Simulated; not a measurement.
# Preparing Li7Br3O2 (I4/mmm) as a host crystal, part 3 of 3

Aim: the runs on the perfect crystal Li7Br3O2 (I4/mmm) that a defect calculation needs first.

Plane-wave PAW DFT, PBEsol; relaxation of the host's cell and atoms (the session's first sound run).

So far. Step 3 (Dielectric tensors of the host): The electronic dielectric tensor is isotropic, 3.61. The principal values of the static dielectric tensor are 11.24, 12.76 and 12.76.

### Step 5. Defect free supercell relaxed from displaced atoms

This step: plane-wave PAW DFT, PBEsol; relaxation of the defect-free supercell from random displacements, a test of the host's stability.

Input file pristine.rattled/input.yaml:

```yaml
crystal:
  lattice:
    - [0.0, -7.8248658712, 0.0]
    - [7.8248658712, 0.0, 0.0]
    - [-1.9562164678, 1.9562164678, 10.700221224]
  atoms:
    - { symbol: Li, position: [0.046459429, 0.296459429, 0.1858377159] }
    - { symbol: Li, position: [0.296459429, 0.046459429, 0.1858377159] }
    - { symbol: Li, position: [0.453540571, 0.203540571, 0.8141622841] }
    - { symbol: Li, position: [0.203540571, 0.453540571, 0.8141622841] }
    - { symbol: Li, position: [0.0900035165, 0.0900035165, 0.3600140659] }
    - { symbol: Li, position: [0.4099964835, 0.4099964835, 0.6399859341] }
    - { symbol: Li, position: [0.0, 0.0, 0.0] }
    - { symbol: Br, position: [0.25, 0.25, 0.0] }
    - { symbol: Br, position: [0.3445039777, 0.3445039777, 0.3780159108] }
    - { symbol: Br, position: [0.1554960223, 0.1554960223, 0.6219840892] }
    - { symbol: O, position: [0.4540696374, 0.4540696374, 0.8162785497] }
    - { symbol: O, position: [0.0459303626, 0.0459303626, 0.1837214503] }
    - { symbol: Li, position: [0.046459429, 0.796459429, 0.1858377159] }
    - { symbol: Li, position: [0.296459429, 0.546459429, 0.1858377159] }
    - { symbol: Li, position: [0.453540571, 0.703540571, 0.8141622841] }
    - { symbol: Li, position: [0.203540571, 0.953540571, 0.8141622841] }
    - { symbol: Li, position: [0.0900035165, 0.5900035165, 0.3600140659] }
    - { symbol: Li, position: [0.4099964835, 0.9099964835, 0.6399859341] }
    - { symbol: Li, position: [0.0, 0.5, 0.0] }
    - { symbol: Br, position: [0.25, 0.75, 0.0] }
    - { symbol: Br, position: [0.3445039777, 0.8445039777, 0.3780159108] }
    - { symbol: Br, position: [0.1554960223, 0.6554960223, 0.6219840892] }
    - { symbol: O, position: [0.4540696374, 0.9540696374, 0.8162785497] }
    - { symbol: O, position: [0.0459303626, 0.5459303626, 0.1837214503] }
    - { symbol: Li, position: [0.546459429, 0.296459429, 0.1858377159] }
    - { symbol: Li, position: [0.796459429, 0.046459429, 0.1858377159] }
    - { symbol: Li, position: [0.953540571, 0.203540571, 0.8141622841] }
    - { symbol: Li, position: [0.703540571, 0.453540571, 0.8141622841] }
    - { symbol: Li, position: [0.5900035165, 0.0900035165, 0.3600140659] }
    - { symbol: Li, position: [0.9099964835, 0.4099964835, 0.6399859341] }
    - { symbol: Li, position: [0.5, 0.0, 0.0] }
    - { symbol: Br, position: [0.75, 0.25, 0.0] }
    - { symbol: Br, position: [0.8445039777, 0.3445039777, 0.3780159108] }
    - { symbol: Br, position: [0.6554960223, 0.1554960223, 0.6219840892] }
    - { symbol: O, position: [0.9540696374, 0.4540696374, 0.8162785497] }
    - { symbol: O, position: [0.5459303626, 0.0459303626, 0.1837214503] }
    - { symbol: Li, position: [0.546459429, 0.796459429, 0.1858377159] }
    - { symbol: Li, position: [0.796459429, 0.546459429, 0.1858377159] }
    - { symbol: Li, position: [0.953540571, 0.703540571, 0.8141622841] }
    - { symbol: Li, position: [0.703540571, 0.953540571, 0.8141622841] }
    - { symbol: Li, position: [0.5900035165, 0.5900035165, 0.3600140659] }
    - { symbol: Li, position: [0.9099964835, 0.9099964835, 0.6399859341] }
    - { symbol: Li, position: [0.5, 0.5, 0.0] }
    - { symbol: Br, position: [0.75, 0.75, 0.0] }
    - { symbol: Br, position: [0.8445039777, 0.8445039777, 0.3780159108] }
    - { symbol: Br, position: [0.6554960223, 0.6554960223, 0.6219840892] }
    - { symbol: O, position: [0.9540696374, 0.9540696374, 0.8162785497] }
    - { symbol: O, position: [0.5459303626, 0.5459303626, 0.1837214503] }
basis:
  ecutwfc: 420
  xc_grid: 2
hamiltonian:
  xc: pbesol
kpoints:
  mp_grid: { grid: [1, 1, 1] }
scf:
  occupations: { method: fermi_dirac, width: 0.01 }
  max_iter: 100
  lower_state_search: "off"
output:
  forces: true
relax:
  f_tol: 0.015
  max_steps: 120
  random_displacement: { amplitude: 0.06, seed: 2996 }
checkpoint:
  write: "../pristine.rattled.run"
  compress: false
  write_wavefunctions: false
  write_every: 100000
```

Command:

```bash
> dft run input.yaml --threads 8 --pin off --max-ram 17899MiB --backend cpu --events-out ev --progress --plain --runs-dir out
```

Numbers of over 12 decimals in the logs are rounded to 6 here.

The program printed:

```text
[...]
Crystal: 48 atoms, lattice volume = 655.159 Å³
Basis set: ecut = 420 eV, 12885 PW (Γ), exchange–correlation on 108×108×150 points (8 copies of the dense FFT grid, shifted against one another)
Bands: 156, of which v1, the nominal top of the filled ones, is band 108 counted from 1 (107 counted from 0)
Symmetry: 1 space group operations
k-points: 1
[...]
SCF iter   1: F=—  HF=-43067.392569 eV  |F-HF|=—  |Δ(HF+E_count)|=         —  Δρ=8.88e-3  dr2=5.23e-1  ethr=1.77e-3  ⟨swp⟩=10.0  Hψ=881  notcnv=0  defer=27
[...]
SCF iter   7: F=-43067.251653 eV  HF=-43067.251653 eV  |F-HF|=2.45e-8  |Δ(HF+E_count)|=   4.10e-6  Δρ=8.22e-6  dr2=4.46e-7  ethr=2.60e-9  ⟨swp⟩=2.0  Hψ=429  notcnv=0
SCF 1 converged in 7 iterations: F = -43067.251653 eV  dr2 = 4.46e-7
[...]
relax step   1: F+E_penalty+E_count = -43067.25165302 eV  Δ(F+E_penalty+E_count) = +0.000e0 eV  max|allowed force component| = 5.621e-1 eV/Å  Δτ_max = 0.0000 Å  (7 SCF iters, dr2 threshold 5.63e-6 eV, accepted)
[...]
relax step   2: F+E_penalty+E_count = -43067.34616907 eV  Δ(F+E_penalty+E_count) = -9.452e-2 eV  max|allowed force component| = 3.640e-1 eV/Å  Δτ_max = 0.1637 Å  (5 SCF iters, dr2 threshold 1.97e-5 eV, accepted)
relax step   3: F+E_penalty+E_count = -43067.52903887 eV  Δ(F+E_penalty+E_count) = -1.829e-1 eV  max|allowed force component| = 2.498e-2 eV/Å  Δτ_max = 0.1146 Å  (7 SCF iters, dr2 threshold 8.28e-6 eV, accepted)
SCF iter   1: F=—  HF=-43067.529793 eV  |F-HF|=—  |Δ(HF+E_count)|=         —  Δρ=7.46e-4  dr2=2.77e-3  ethr=1.01e-5  ⟨swp⟩=6.0  Hψ=291  notcnv=0  defer=42
[...]
SCF iter   6: F=-43067.530455 eV  HF=-43067.530455 eV  |F-HF|=4.64e-8  |Δ(HF+E_count)|=   2.67e-7  Δρ=4.11e-6  dr2=9.77e-8  ethr=4.63e-11  ⟨swp⟩=3.0  Hψ=535  notcnv=0
SCF 4 converged in 6 iterations: F = -43067.530455 eV  dr2 = 9.77e-8
relax step   4: F+E_penalty+E_count = -43067.53045478 eV  Δ(F+E_penalty+E_count) = -1.416e-3 eV  max|allowed force component| = 7.455e-3 eV/Å  Δτ_max = 0.0147 Å  (6 SCF iters, accepted)
SCF converged after 6 iterations
Free energy (F): -43067.530455 eV
[...]
Internal energy: -43067.530455 eV  (E = F + TS)
E sigma→0 (E₀):  -43067.530455 eV
Fermi energy:    5.647465 eV
[...]
--- Forces (eV/Å), atoms counted from 1 ---
  atom   1  Li     0.00156145     0.00076903    -0.00150352
  atom   2  Li     0.00239497     0.00078168    -0.00192765
  atom   3  Li    -0.00081674    -0.00226198     0.00081358
  atom   4  Li    -0.00167742    -0.00009692     0.00217422
  atom   5  Li     0.00167871     0.00133737    -0.00170161
  atom   6  Li    -0.00055998    -0.00097510     0.00210068
  atom   7  Li    -0.00053961     0.00108789     0.00015028
  atom   8  Br    -0.00042251    -0.00015777     0.00064982
  atom   9  Br    -0.00216275     0.00041875     0.00115130
  atom  10  Br     0.00190652     0.00056913    -0.00153654
  atom  11  O      0.00079545     0.00398136    -0.00547424
  atom  12  O     -0.00193620    -0.00465791     0.00547670
  atom  13  Li     0.00023575     0.00198442    -0.00146087
  atom  14  Li     0.00324292    -0.00013163    -0.00194712
  atom  15  Li    -0.00080655    -0.00104911     0.00195036
  atom  16  Li    -0.00103874    -0.00107152     0.00308005
  atom  17  Li     0.00179498     0.00042716    -0.00164527
  atom  18  Li    -0.00135932     0.00032180     0.00217791
  atom  19  Li     0.00076241     0.00040248    -0.00082219
  atom  20  Br     0.00040347     0.00030121    -0.00047896
  atom  21  Br    -0.00312041    -0.00123280     0.00190343
  atom  22  Br     0.00133308     0.00003745    -0.00285062
  atom  23  O      0.00127277     0.00129789    -0.00630699
  atom  24  O     -0.00357442    -0.00124159     0.00625349
  atom  25  Li     0.00123624     0.00115124    -0.00214820
  atom  26  Li     0.00275057     0.00158879    -0.00188082
  atom  27  Li    -0.00012207     0.00008015     0.00257582
  atom  28  Li    -0.00103202    -0.00040826     0.00015316
  atom  29  Li     0.00066471     0.00101841    -0.00169278
  atom  30  Li    -0.00243963    -0.00100692     0.00197825
  atom  31  Li     0.00076411    -0.00046050     0.00016618
  atom  32  Br    -0.00082649    -0.00028624     0.00018421
  atom  33  Br    -0.00236612    -0.00041361     0.00245699
  atom  34  Br     0.00227123     0.00128089    -0.00257743
  atom  35  O      0.00168307     0.00005235    -0.00559911
  atom  36  O     -0.00222131    -0.00201338     0.00745472
  atom  37  Li     0.00085249    -0.00002486    -0.00229305
  atom  38  Li     0.00238612    -0.00022790    -0.00111740
  atom  39  Li    -0.00135991    -0.00003743     0.00149038
  atom  40  Li    -0.00219687     0.00019681     0.00120546
  atom  41  Li     0.00205396     0.00122662    -0.00148377
  atom  42  Li    -0.00156067    -0.00128986     0.00170125
  atom  43  Li     0.00016181    -0.00042202     0.00007015
  atom  44  Br     0.00041557     0.00000500    -0.00037448
  atom  45  Br    -0.00156675     0.00027064     0.00194166
  atom  46  Br     0.00200867    -0.00053830    -0.00165409
  atom  47  O      0.00137869     0.00097346    -0.00579959
  atom  48  O     -0.00233560    -0.00157003     0.00501950
  max |Σ_I F_I| component: 3.24e-5 eV/Å
--- Relaxed structure (4 steps of the walk, 4 accepted, 0 SCFs on fresh bases) ---
  F+E_penalty+E_count = -43067.53045478 eV   max|allowed force component| = 7.455e-3 eV/Å
  atoms:
    - { symbol: Li, position: [0.046568, 0.296348, 0.186434] }
    - { symbol: Li, position: [0.296741, 0.046252, 0.186457] }
    - { symbol: Li, position: [0.453447, 0.203582, 0.813342] }
    - { symbol: Li, position: [0.203569, 0.453801, 0.813143] }
    - { symbol: Li, position: [0.090317, 0.089690, 0.361606] }
    - { symbol: Li, position: [0.410101, 0.409990, 0.638031] }
    - { symbol: Li, position: [0.000288, 7.61753988668706e-5, -0.000200] }
    - { symbol: Br, position: [0.250125, 0.249973, -0.000226] }
    - { symbol: Br, position: [0.344989, 0.344894, 0.378855] }
    - { symbol: Br, position: [0.155410, 0.155126, 0.620834] }
    - { symbol: O, position: [0.454076, 0.453911, 0.815263] }
    - { symbol: O, position: [0.046239, 0.046043, 0.184365] }
    - { symbol: Li, position: [0.046845, 0.796357, 0.186349] }
    - { symbol: Li, position: [0.296724, 0.546005, 0.186478] }
    - { symbol: Li, position: [0.453680, 0.703535, 0.813148] }
    - { symbol: Li, position: [0.203524, 0.953534, 0.813031] }
    - { symbol: Li, position: [0.090194, 0.589814, 0.361602] }
    - { symbol: Li, position: [0.410254, 0.910253, 0.638014] }
    - { symbol: Li, position: [0.000249, 0.499870, -0.000168] }
    - { symbol: Br, position: [0.250172, 0.749956, -0.000167] }
    - { symbol: Br, position: [0.344859, 0.844982, 0.378788] }
    - { symbol: Br, position: [0.155343, 0.655161, 0.620911] }
    - { symbol: O, position: [0.454043, 0.953910, 0.815263] }
    - { symbol: O, position: [0.046292, 0.546032, 0.184372] }
    - { symbol: Li, position: [0.546807, 0.296328, 0.186361] }
    - { symbol: Li, position: [0.796736, 0.045984, 0.186357] }
    - { symbol: Li, position: [0.953741, 0.203538, 0.813094] }
    - { symbol: Li, position: [0.703629, 0.453625, 0.813383] }
    - { symbol: Li, position: [0.590350, 0.089902, 0.361601] }
    - { symbol: Li, position: [0.909906, 0.410385, 0.638028] }
    - { symbol: Li, position: [0.500047, -0.000173, -0.000192] }
    - { symbol: Br, position: [0.750134, 0.250019, -0.000174] }
    - { symbol: Br, position: [0.844941, 0.344873, 0.378778] }
    - { symbol: Br, position: [0.655489, 0.155056, 0.620850] }
    - { symbol: O, position: [0.954006, 0.453932, 0.815258] }
    - { symbol: O, position: [0.546257, 0.046025, 0.184354] }
    - { symbol: Li, position: [0.546556, 0.796373, 0.186509] }
    - { symbol: Li, position: [0.796686, 0.546251, 0.186332] }
    - { symbol: Li, position: [0.953601, 0.703609, 0.813310] }
    - { symbol: Li, position: [0.703630, 0.953888, 0.813344] }
    - { symbol: Li, position: [0.590381, 0.589645, 0.361618] }
    - { symbol: Li, position: [0.909825, 0.910086, 0.638009] }
    - { symbol: Li, position: [0.500062, 0.500043, -0.000168] }
    - { symbol: Br, position: [0.750164, 0.749961, -0.000154] }
    - { symbol: Br, position: [0.844946, 0.844821, 0.378794] }
    - { symbol: Br, position: [0.655269, 0.655087, 0.620772] }
    - { symbol: O, position: [0.954014, 0.953916, 0.815255] }
    - { symbol: O, position: [0.546252, 0.546025, 0.184398] }
```

It took 5.2 s on 8 threads of Arm Neoverse V2, shared host; peak memory 0.66 GiB.

The steps of the relaxation:

```tsv
step	energy less that of the first step (eV)	largest force component (eV/Å)
1	0.0000	0.5621
2	-0.0945	0.3640
3	-0.2774	0.0250
4	-0.2788	0.0075
```

The atoms that moved most (Å, from the sites as typed, ahead of the random displacement, the mean shift of all atoms taken out):

```tsv
atom	dx	dy	dz	length
Li18	0.006	-0.004	-0.019	0.020
Li30	0.007	-0.002	-0.019	0.020
Li41	-0.006	0.002	0.019	0.020
Li5	-0.006	0.002	0.019	0.020
Li17	-0.005	0.003	0.019	0.020
Li42	0.004	-0.001	-0.019	0.020
Li6	0.004	-0.003	-0.019	0.020
Li29	-0.004	0.002	0.019	0.019
```

The relaxation ends 5.8 meV an atom lower than the displaced start, with a largest force component of 0.0075 eV/Å.

### Step 6. Host on a dense mesh

This step: plane-wave PAW DFT, PBEsol; single point of the defect-free host, a test of the k-point sampling.

System of this step: Li7Br3O2 (I4/mmm). Symmetry: I4/mmm, No. 139, tetragonal system. Conventional cell: a = 3.912 Å, b = 3.912 Å, c = 21.400 Å, α = 90.00°, β = 90.00°, γ = 90.00°. Nearest to Li lie 2 O at 1.96 Å and 8 Li at 2.70 to 2.79 Å and 4 Br at 2.79 to 2.84 Å. Nearest to Li lie 1 O at 1.89 Å and 4 Li at 2.70 Å and 5 Br at 2.77 to 2.80 Å. Nearest to Li lie 2 O at 1.97 Å and 4 Br at 2.77 Å and 8 Li at 2.79 Å. Nearest to Br lie 12 Li at 2.77 to 2.79 Å. Nearest to Br lie 9 Li at 2.77 to 2.84 Å. Nearest to O lie 6 Li at 1.89 to 1.97 Å. Farther neighbours and most contacts between anions are not listed.

Input file dense/input.yaml:

```yaml
crystal:
  lattice:
    - [-1.9562164678, 1.9562164678, 10.700221224]
    - [1.9562164678, -1.9562164678, 10.700221224]
    - [1.9562164678, 1.9562164678, -10.700221224]
  atoms:
    - { symbol: Li, position: [0.0929188579, 0.5929188579, 0.5] }
    - { symbol: Li, position: [0.5929188579, 0.0929188579, 0.5] }
    - { symbol: Li, position: [0.9070811421, 0.4070811421, 0.5] }
    - { symbol: Li, position: [0.4070811421, 0.9070811421, 0.5] }
    - { symbol: Li, position: [0.180007033, 0.180007033, 0.0] }
    - { symbol: Li, position: [0.819992967, 0.819992967, 0.0] }
    - { symbol: Li, position: [0.0, 0.0, 0.0] }
    - { symbol: Br, position: [0.5, 0.5, 0.0] }
    - { symbol: Br, position: [0.6890079554, 0.6890079554, 0.0] }
    - { symbol: Br, position: [0.3109920446, 0.3109920446, 0.0] }
    - { symbol: O, position: [0.9081392749, 0.9081392749, 0.0] }
    - { symbol: O, position: [0.0918607251, 0.0918607251, 0.0] }
basis:
  ecutwfc: 420
  xc_grid: 2
hamiltonian:
  xc: pbesol
kpoints:
  mp_grid: { grid: [10, 10, 10] }
scf:
  occupations: { method: fermi_dirac, width: 0.01 }
  max_iter: 100
  lower_state_search: "off"
checkpoint:
  write: "../dense.run"
  compress: false
  write_wavefunctions: false
  write_every: 100000
```

The program printed:

```text
[...]
Crystal: 12 atoms, lattice volume = 163.790 Å³
Basis set: ecut = 420 eV, 3287 PW (Γ), FFT grids on a1+a3, a2+a3, a3, exchange–correlation on 54×54×150 points (8 copies of the dense FFT grid, shifted against one another)
Bands: 39, of which v1, the nominal top of the filled ones, is band 27 counted from 1 (26 counted from 0)
Symmetry: 16 space group operations
[...]
k-points: 102 of 1000
[...]
SCF iter   1: F=—  HF=-10767.476502 eV  |F-HF|=—  |Δ(HF+E_count)|=         —  Δρ=7.79e-3  dr2=9.04e-2  ethr=1.77e-3  ⟨swp⟩=10.1  Hψ=23127  notcnv=0  defer=41
[...]
SCF iter   7: F=-10767.452504 eV  HF=-10767.452504 eV  |F-HF|=9.95e-9  |Δ(HF+E_count)|=   1.52e-8  Δρ=3.42e-6  dr2=1.81e-8  ethr=1.85e-10  ⟨swp⟩=3.0  Hψ=8758  notcnv=0
SCF 1 converged in 7 iterations: F = -10767.452504 eV  dr2 = 1.81e-8
[...]
SCF converged after 7 iterations
Free energy (F): -10767.452504 eV
[...]
Internal energy: -10767.452504 eV  (E = F + TS)
E sigma→0 (E₀):  -10767.452504 eV
Fermi energy:    5.636989 eV
[...]
```

It took 4.6 s on 8 threads; peak memory 0.92 GiB; 34 s of CPU time.

### Step 7. Defect free supercell at the zone centre

The supercell is run at the zone centre, to see how far that sampling misses the dense mesh.

System of this step: Li7Br3O2 (I4/mmm). The cell holds 48 atoms: 28 Li, 12 Br and 8 O. Cell: a = 7.825 Å, b = 7.825 Å, c = 11.052 Å, α = 100.2°, β = 100.2°, γ = 90.0°.

pristine.sampling_gamma/input.yaml, as its differences from pristine.rattled/input.yaml of step 5:

```diff
@@ -65,10 +65,4 @@
   lower_state_search: "off"
-output:
-  forces: true
-relax:
-  f_tol: 0.015
-  max_steps: 120
-  random_displacement: { amplitude: 0.06, seed: 2996 }
 checkpoint:
-  write: "../pristine.rattled.run"
+  write: "../pristine.sampling_gamma.run"
   compress: false
```

The program printed:

```text
[...]
Crystal: 48 atoms, lattice volume = 655.159 Å³
Basis set: ecut = 420 eV, 12885 PW (Γ), exchange–correlation on 108×108×150 points (8 copies of the dense FFT grid, shifted against one another)
Bands: 156, of which v1, the nominal top of the filled ones, is band 108 counted from 1 (107 counted from 0)
Symmetry: 16 space group operations
[...]
k-points: 1
[...]
SCF iter   1: F=—  HF=-43067.677932 eV  |F-HF|=—  |Δ(HF+E_count)|=         —  Δρ=9.30e-3  dr2=5.84e-1  ethr=1.77e-3  ⟨swp⟩=9.0  Hψ=869  notcnv=0  defer=16
[...]
SCF iter   7: F=-43067.525969 eV  HF=-43067.525969 eV  |F-HF|=2.45e-8  |Δ(HF+E_count)|=   7.05e-8  Δρ=3.15e-6  dr2=5.26e-8  ethr=4.63e-11  ⟨swp⟩=3.0  Hψ=317  notcnv=0
SCF 1 converged in 7 iterations: F = -43067.525969 eV  dr2 = 5.26e-8
[...]
SCF converged after 7 iterations
Free energy (F): -43067.525969 eV
[...]
Internal energy: -43067.525969 eV  (E = F + TS)
E sigma→0 (E₀):  -43067.525969 eV
Fermi energy:    5.637780 eV
[...]
```

Run time: 1.3 s. Hardware: 8 threads; peak memory 0.64 GiB.

### Step 8. Defect free supercell at the quarter point

The supercell is run at one point off the zone centre, to see how far that sampling misses the dense mesh.

pristine.sampling_quarter/input.yaml, as its differences from pristine.sampling_gamma/input.yaml of step 7:

```diff
@@ -60,3 +60,3 @@
 kpoints:
-  mp_grid: { grid: [1, 1, 1] }
+  mp_grid: { grid: [1, 1, 1], shift: [0.25, 0.25, 0.25] }
 scf:
@@ -66,3 +66,3 @@
 checkpoint:
-  write: "../pristine.sampling_gamma.run"
+  write: "../pristine.sampling_quarter.run"
   compress: false
```

The program printed:

```text
[...]
Crystal: 48 atoms, lattice volume = 655.159 Å³
Basis set: ecut = 420 eV, 12885 PW (Γ), exchange–correlation on 108×108×150 points (8 copies of the dense FFT grid, shifted against one another)
Bands: 156, of which v1, the nominal top of the filled ones, is band 108 counted from 1 (107 counted from 0)
Symmetry: 16 space group operations
[...]
k-points: 1
[...]
SCF iter   1: F=—  HF=-43069.936451 eV  |F-HF|=—  |Δ(HF+E_count)|=         —  Δρ=8.04e-3  dr2=3.88e-1  ethr=1.77e-3  ⟨swp⟩=12.0  Hψ=895  notcnv=0  defer=17
[...]
SCF iter   7: F=-43069.833197 eV  HF=-43069.833197 eV  |F-HF|=3.81e-9  |Δ(HF+E_count)|=   1.31e-7  Δρ=1.97e-6  dr2=2.28e-8  ethr=4.63e-11  ⟨swp⟩=3.0  Hψ=317  notcnv=0
SCF 1 converged in 7 iterations: F = -43069.833197 eV  dr2 = 2.28e-8
[...]
SCF converged after 7 iterations
Free energy (F): -43069.833197 eV
[...]
Internal energy: -43069.833197 eV  (E = F + TS)
E sigma→0 (E₀):  -43069.833197 eV
Fermi energy:    5.895468 eV
[...]
```

Elapsed: 1.3 s, on 8 threads; peak memory 0.89 GiB; 7.2 s of CPU time.

### Step 9. Outcome

```json
{
  "primitive cell vectors, lengths": "11.052, 11.052, 11.052 Å",
  "electronic dielectric constant": "3.61",
  "static dielectric constant": "principal values (11.24, 12.76, 12.76)",
  "gap on the k-mesh of the response run (PBEsol)": "4.46 eV",
  "supercell relaxed in its symmetry less the displaced and relaxed one": "0.000 eV",
  "energy an atom at the zone centre alone less that on the dense mesh": "0.048 eV",
  "energy an atom at one point at (¼, ¼, ¼) less that on the dense mesh": "0.000 eV"
}
```

What this shows: Step 4: From the first step to the last the energy fell by 0.005 eV, and the largest move was 0.019 Å (Li6 and 7 other atoms alike). Step 5: The energy fell by 0.279 eV from the randomly displaced start; against the sites as typed, Li18 ends farthest off, by 0.02 Å, once the mean shift is taken out. The displaced cell ends within 0.01 eV of the symmetric one relaxed in its symmetry, so no lower structure shows in this supercell. The k-mesh can miss the band edges, so this gap is an upper bound at this level. All at zero temperature.

[Logs are printed without paths, hosts, clocks, repeated set-up lines and the standing remarks that a program may print on its own settings, such as how far it seeks lower states.]

[Hosts, paths, dates, database ids (printed as entryN), source tags and the programs' standing remarks are cut or masked in the printed files.]

[Runs of the host that timed out are not shown.]

[For some hosts the program warned that the k-mesh of the response run may be too coarse for force constants and the static dielectric constant; such warnings are not always shown.]
